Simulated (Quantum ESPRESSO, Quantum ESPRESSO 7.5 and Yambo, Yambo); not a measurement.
## Diamond (Fd-3m, 2 atoms a cell): one start, several treatments of the self-energy

Wanted: the gap of Diamond (Fd-3m, 2 atoms a cell) under several approximations, with cost.

Program: Quantum ESPRESSO 7.5 and Yambo 5.3.0. Level of theory: PBE and many-body steps on it, plane waves. Results are calculated unless marked as measured.

**What was measured.**

- Gap 5.5 eV: band gap, experimental literature value; bulk crystal (quoted in “Fermi level pinning by defects can explain the large reported carbon 1s binding energy variations in diamond”, 2019, arxiv:1902.02958).

- Gap 5.47 eV: experimental band gap used as input; bulk crystal (quoted in “Enhanced Electron Emission Performance and Air‐Surface Stability in ScO‐Terminated Diamond for Thermionic Energy Converters”, 2024, pmc:11600692).

## Step 1: The starting structure

It takes space group Fd-3m (No. 227, cubic). The conventional cell has a = 3.567 Å, b = 3.567 Å, c = 3.567 Å, α = 90.00°, β = 90.00°, γ = 90.00°. C has 4 C at 1.54 Å nearest.

The cell and positions come from the Crystallography Open Database and are kept as given unless a step says otherwise.

## Step 2: Empty states on the mesh, 10×10×10 mesh, 137 bands

This step: Quantum ESPRESSO 7.5; DFT, PBE, plane waves, norm-conserving pseudopotentials.

The sums over transitions need many empty states on a uniform mesh; this step solves for them.

Input file pw.in:

```
&control
  calculation = 'nscf'
  prefix = 'x'
  outdir = 'o'
  pseudo_dir = 'pseudo'
/
&system
  ibrav = 0
  nat = 2
  ntyp = 1
  ecutwfc = 74.0
  nbnd = 137
  force_symmorphic = .true.
/
&electrons
  conv_thr = 1e-9
  electron_maxstep = 80
  diago_full_acc = .true.
  diago_thr_init = 5e-6
/
ATOMIC_SPECIES
  C 12.011 C.upf
CELL_PARAMETERS angstrom
  -0.0000000000 1.7833700000 1.7833700000
  1.7833700000 0.0000000000 1.7833700000
  1.7833700000 1.7833700000 0.0000000000
ATOMIC_POSITIONS crystal
  C 0.0000000000 0.0000000000 0.0000000000
  C 0.2500000000 0.2500000000 0.2500000000
K_POINTS automatic
  10 10 10 0 0 0
```

Launch:

```bash
$ OMP_NUM_THREADS=1 mpirun -n 8 pw.x -nk 4 -in pw.in > pw.out
```

Output:

```text
Program PWSCF v.7.5 starts

     This program is part of the open-source Quantum ESPRESSO suite
     for quantum simulation of materials; please cite
         "P. Giannozzi et al., J. Phys.:Condens. Matter 21 395502 (2009);
         "P. Giannozzi et al., J. Phys.:Condens. Matter 29 465901 (2017);
         "P. Giannozzi et al., J. Chem. Phys. 152 154105 (2020);
     in publications or presentations arising from this work. More details at

     Atomic positions and unit cell read from directory:
     o/x.save/

     Message from routine setup:
[...]
289.8433

          k = 0.1414 0.1414-0.1414 (   833 PWs)   bands (ev):

[...]
200.3230 200.3774 200.3774 203.0604 203.4909 203.9202 203.9202 205.7895
     [... 6 further rows ...]
   276.6814 276.6814 277.4526 281.3147 282.8143 282.8143 287.1457 288.6348
   288.6348

          k = 0.2121 0.2121-0.2121 (   827 PWs)   bands (ev):

     [... further k-points ...]

     highest occupied, lowest unoccupied level (ev):    13.3585   17.5877

     XML data file, pseudopotentials, collected wavefunctions

=------------------------------------------------------------------------------=
   JOB DONE.
=------------------------------------------------------------------------------=
```

It took 9.3 s on 8 MPI ranks of Intel Xeon 6975P-C (Granite Rapids), shared host; peak memory 0.45 GiB; 67 s of CPU time.

This step gave:

```
gap                                                           : 4.229 eV
k of the valence top                                          : 0, 0, 0
k of the conduction bottom                                    : 0, 0.4, 0.4
least direct gap                                              : 5.626 eV
k points computed                                             : 47
lowest point of the top converged band, above the valence top : 268.4129 eV
```

On this mesh the gap is 4.229 eV.

The density comes from a self-consistent run that is not shown.

## Step 3: Conversion and set-up

This step: Yambo 5.3.0; conversion and set-up on PBE, plane waves, norm-conserving pseudopotentials.

The states are converted to the many-body program's format and the q mesh is built.

Launch:

```bash
$ (cd o/x.save; p2y > p2y.log; mv SAVE ../..); yambo > setup.log
```

Output:

```text
 Yambo, version 5.3.0

 [02] CORE Variables Setup
 =========================

  [02.01] Unit cells
  ==================

  Cell kind             :  FCC
  Atoms in the cell     :  C
  number of C  atoms    :  2

  List of atomic masses
  Mass of C     :  12.01100

  List of atomic coordinates    : [cc]
  C1       :  0.000000  0.000000  0.000000  order 1
  C2       :  1.685040  1.685040  1.685040  order 2

  Alat factors          :  3.370081  3.370081  3.370081 [a.u.]
  Direct lattice volume :  76.55102 [a.u.]
  Direct lattice vectors:  A[ 1 ]  A[ 2 ]  A[ 3 ]
[...]
Q [ 1]         [rlu]:  0.000000  0.000000  0.000000
 Q [ 2]         [rlu]: -0.96442E-17 -0.96442E-17  0.10000
 Q [ 3]         [rlu]: -0.20298E-16 -0.20298E-16  0.20000
[...]
Q [ 8]         [rlu]: -0.91396E-17  0.10000      0.20000
 Q [ 9]         [rlu]: -0.13734E-17  0.10000      0.30000
 Q [10]         [rlu]:  0.35031E-16  0.10000      0.40000
     [... 35 further rows ...]
 Q [46]         [rlu]:  0.200000  0.400000 -0.300000
 Q [47]         [rlu]:  0.200000 -0.500000 -0.300000

  [03.01] X indexes
  =================

   [03.01.01] Sigma indexes
   ========================

 [06] Game Over & Game summary
```

## Step 4: G0W0, Godby-Needs plasmon pole

G0W0 replaces the xc potential by the self-energy, built once from these orbitals. Only a window of levels is corrected, while the sums run over the empty bands that the input names.

This step: G0W0 on PBE, plane waves, norm-conserving pseudopotentials.

Input file gw2.in:

```
HF_and_locXC
gw0
dyson
ppa
em1d
rim_cut
RandQpts= 1000000
RandGvec= 1 RL
EXXRLvcs= 74 Ry
VXCRLvcs= 296 Ry
Chimod= "HARTREE"
% BndsRnXp
 1 | 58 |
%
NGsBlkXp= 17 Ry
% LongDrXp
 1 | 1 | 1 |
%
% GbndRnge
 1 | 58 |
%
DysSolver= "n"
ExtendOut
PPAPntXp= 27.21138 eV
% QPkrange
 1 | 1 | 3 | 6 |
 28 | 28 | 3 | 6 |
%
```

Launch:

```bash
$ OMP_NUM_THREADS=1 mpirun -n 8 yambo -F gw2.in -J gw2 -C gw2 > gw2.log
```

Output:

```text
 Yambo, version 5.3.0

 [02] CORE Variables Setup
 =========================

  [... cell, symmetries and grids as in the set-up ...]

  [02.05] Energies & Occupations
  ==============================

  [X] === General ===
  [X] Electronic Temperature                        :  0.000000  0.000000 [eV K]
  [X] Bosonic    Temperature                        :  0.000000  0.000000 [eV K]
  [X] Finite Temperature mode                       : no
  [X] El. density                                   :  0.70524E+24 [cm-3]
  [X] Fermi Level                                   :  13.35851 [eV]

  [X] === Gaps and Widths ===
  [X] Conduction Band Min                           :  4.229215 [eV]
  [X] Valence Band Max                              :  0.000000 [eV]
  [X] Filled Bands                                  :   4
  [X] Empty Bands                                   :    5  137
  [X] Direct Gap                                    :  5.625542 [eV]
  [X] Direct Gap localized at k                     :  1
  [X] Indirect Gap                                  :  4.229215 [eV]
  [X] Indirect Gap between kpts                     :   1  28
  [X] Last valence band width                       :  8.133263 [eV]
  [X] 1st conduction band width                     :  5.284058 [eV]

 [03] Transferred momenta grid and indexing
 ==========================================

 IBZ Q-points                                      :   47
 BZ  Q-points                                      :  1000

 K/Q-points units:
 rlu = crystal or reduced units; cc = cartesian coordinates; iku = interal k-units

 Q [ 1]         [rlu]:  0.000000  0.000000  0.000000
 Q [ 2]         [rlu]: -0.96442E-17 -0.96442E-17  0.10000
 Q [ 3]         [rlu]: -0.20298E-16 -0.20298E-16  0.20000
 Q [ 4]         [rlu]:  0.52571E-17  0.52571E-17  0.30000
 Q [ 5]         [rlu]: -0.40596E-16 -0.40596E-16  0.40000
 Q [ 6]         [rlu]:  0.84430E-16  0.84430E-16 -0.50000
 Q [ 7]         [rlu]: -0.74957E-17  0.10000      0.10000
 Q [ 8]         [rlu]: -0.91396E-17  0.10000      0.20000
 Q [ 9]         [rlu]: -0.13734E-17  0.10000      0.30000
 Q [10]         [rlu]:  0.35031E-16  0.10000      0.40000
     [... 35 further rows ...]
 Q [46]         [rlu]:  0.200000  0.400000 -0.300000
 Q [47]         [rlu]:  0.200000 -0.500000 -0.300000

 [04] Coloumb potential Random Integration (RIM)
 ===============================================

  [04.01] RIM initialization
  ==========================

  * Diagonal components only detected *

  8 x (sBL volume)        :  0.025923 [a.u.]
  sBZ random points       :  1000000
  Points outside the sBZ  :   7999624
  RL volume               :  3.240325 [a.u.]
  Integrated volume       :  3.240478 [a.u.]

  [04.02] RIM integrals
  =====================

  Gamma point sphere radius             :  0.053684 [a.u.]
  Points outside the sphere             :   799635
  [Int_sBZ(q=0) 1/q^2]*(Vol_sBZ)^(-1/3) =:  7.763403
                                 should be <:  7.795600

  Summary of Coulomb integrals for non-metallic bands |Q|[au] RIM/Bare

  Q [1] 0.100000E-4 0.995870 * Q [2] 0.161462 1.064378
  Q [7] 0.186440 1.062849 * Q [15] 0.263666 1.025826
  Q [8] 0.309176 1.018699 * Q [3] 0.322924 1.016443
  Q [16] 0.372880 1.012926 * Q [14] 0.406337 1.010601
  Q [32] 0.416893 1.010058 * Q [9] 0.456683 1.008230
  Q [17] 0.484386 1.007395 * Q [4] 0.484386 1.007314
[...]
Q [26] 0.927528 1.002035 * Q [31] 0.932201 1.002157
  Q [43] 0.932201 1.002016 * Q [44] 0.950662 1.002091
  Q [46] 0.964276 1.001910 * Q [30] 0.968772 1.001792
  Q [47] 1.004011 1.001890

 [WARNING] [Xp] User bands 1-58 break level degeneracy

 [05] Dipoles
 ============

  [05.01] Setup: observables and procedures
  =========================================

 [06] Dynamic Dielectric Matrix (PPA)
 ====================================

 [SLK-Inversion]  Pools        :  2
 [SLK-Inversion]  BLACS grid   :  2  2

 [WR./gw2//ndb.pp]---------------------------------------------------------------
  Brillouin Zone Q/K grids (IBZ/BZ)                :    47  1000    47  1000
  RL vectors                                       :  1211 [WF]
  Coulomb cutoff potential                         : none
  Electronic Temperature                           :  0.000000 [K]
  Bosonic    Temperature                           :  0.000000 [K]
  PPA    diel. fun.  energies                      : Perdew, Burke & Ernzerhof(X)+Perdew, Burke & Ernzerhof(C)
  wavefunctions                                    : Perdew, Burke & Ernzerhof(X)+Perdew, Burke & Ernzerhof(C)
  Global Gauge                                     : length
  X matrix size                                    :  113
  X band range                                     :    1   58
  X e/h energy range                               : -1.000000 -1.000000 [eV]
  X Time ordering                                  : R
  X Hxc Kernel                                     : HARTREE
  X Drude frequency                                :  0.000000  0.000000
  X poles                                          :  100.0000 [o/o]
  RL vectors in the sum                            :  1211
  [r,Vnl] included                                 : yes
  Field direction                                  :  0.577350E-5  0.577350E-5  0.577350E-5
  BZ energy Double Grid                            : no
  BZ energy DbGd points                            : 0
  BZ Q point size factor                           : -1.000000
  X Optical Averaged directions                    : none

 [07] Local Exchange-Correlation + Non-Local Fock
 ================================================

 [VXC] Plane waves :   6615
 [EXS] Plane waves :   893

 QP @ state[ 1 ] K range:  1  1
 QP @ state[ 1 ] b range:   3   6
 QP @ state[ 2 ] K range:  28  28
 QP @ state[ 2 ] b range:   3   6

 [xc] Functional : Perdew, Burke & Ernzerhof(X)+Perdew, Burke & Ernzerhof(C)
 [xc] LIBXC used to calculate xc functional
  PP Number of Atomic Species                      :  1
  NLCC RL compoments                               :   6615
  PP Number of Atomic Species                      :  1
  NLCC RL compoments                               :   6615

 [xc] E_xc :  -3.558492 [Ha]
      E_xc :  -7.116984 [Ry]

  Local XC kind (lXC) : Perdew, Burke & Ernzerhof(X)+Perdew, Burke & Ernzerhof(C)
  Non-Local XC kind (nlXC) : Hartree-Fock

  Corrections @ K [1] :  [eV]
 <3|nlXC|3> = -19.20058  0.11441E-16 <3|lXC|3> = -16.96236  0.000000
 <4|nlXC|4> = -19.20058 -0.87361E-17 <4|lXC|4> = -16.96236  0.000000
 <5|nlXC|5> = -9.601876  0.31427E-17 <5|lXC|5> = -15.64308  0.000000
 <6|nlXC|6> = -9.601869  0.32683E-18 <6|lXC|6> = -15.64308  0.000000

  Corrections @ K [28] :  [eV]
 <3|nlXC|3> = -20.48115  0.12659E-16 <3|lXC|3> = -15.94937  0.000000
 <4|nlXC|4> = -20.48111 -0.65372E-17 <4|lXC|4> = -15.94937  0.18882E-15
 <5|nlXC|5> = -8.604842  0.29872E-18 <5|lXC|5> = -13.98435  0.94408E-16
 <6|nlXC|6> = -7.487469  0.49692E-18 <6|lXC|6> = -13.27776  0.23602E-16

 [08] Dyson equation: Newton solver
 ==================================

  [08.01] G0W0 (W PPA)
  ====================

  [  GW  ] Bands range     :    1   58
  [GW/PPA] G damping       :  0.100000 [eV]

  QP @ state[ 1 ] K range:  1  1
  QP @ state[ 1 ] b range:   3   6
  QP @ state[ 2 ] K range:  28  28
  QP @ state[ 2 ] b range:   3   6

   Sc/G bands                                       :    1   58
   Sc/G damping                                     :  0.100000 ev
   Sc bands terminator                              : no
   Sx RL components                                 :   893

   QP @ state[ 1 ] K range                          :  1  1
   QP @ state[ 1 ] b range                          :   3   6
   QP @ state[ 2 ] K range                          :  28  28
   QP @ state[ 2 ] b range                          :   3   6
   GF energies kind                                 : Perdew, Burke & Ernzerhof(X)+Perdew, Burke & Ernzerhof(C)
   GF WF`s kind                                     : Perdew, Burke & Ernzerhof(X)+Perdew, Burke & Ernzerhof(C)
   Xs energies kind                                 : Perdew, Burke & Ernzerhof(X)+Perdew, Burke & Ernzerhof(C)
   Xs WF`s kind                                     : Perdew, Burke & Ernzerhof(X)+Perdew, Burke & Ernzerhof(C)

 [11] Game Over & Game summary
```

This step gave:

- G0W0 gap on the points computed: 5.472 eV
- starting gap on the mesh: 4.229 eV
- k of the valence top: 0, 0, 0
- k of the conduction bottom: 0, 0.4, 0.4
- least direct G0W0 gap on the computed points: 7.387 eV
- Z at the valence top: 0.8309
- Z at the conduction bottom: 0.8417

The gap on the mesh goes from 4.23 eV to 5.47 eV, a correction of +1.24 eV.

(Part 1 of 2 ends here.)

[Paths, hosts, dates, memory and timing lines, banners, echoed tables and standing remarks are left out of the program output.]

[Logs are printed without paths, hosts, clocks, repeated set-up lines and the standing remarks that a program may print on its own settings, such as how far it seeks lower states.]

[Runs of the session that timed out or met a known fault of the program may be left out.]

[Hosts, paths, dates, database ids (printed as entryN), source tags and the programs' standing remarks are cut or masked in the printed files.]
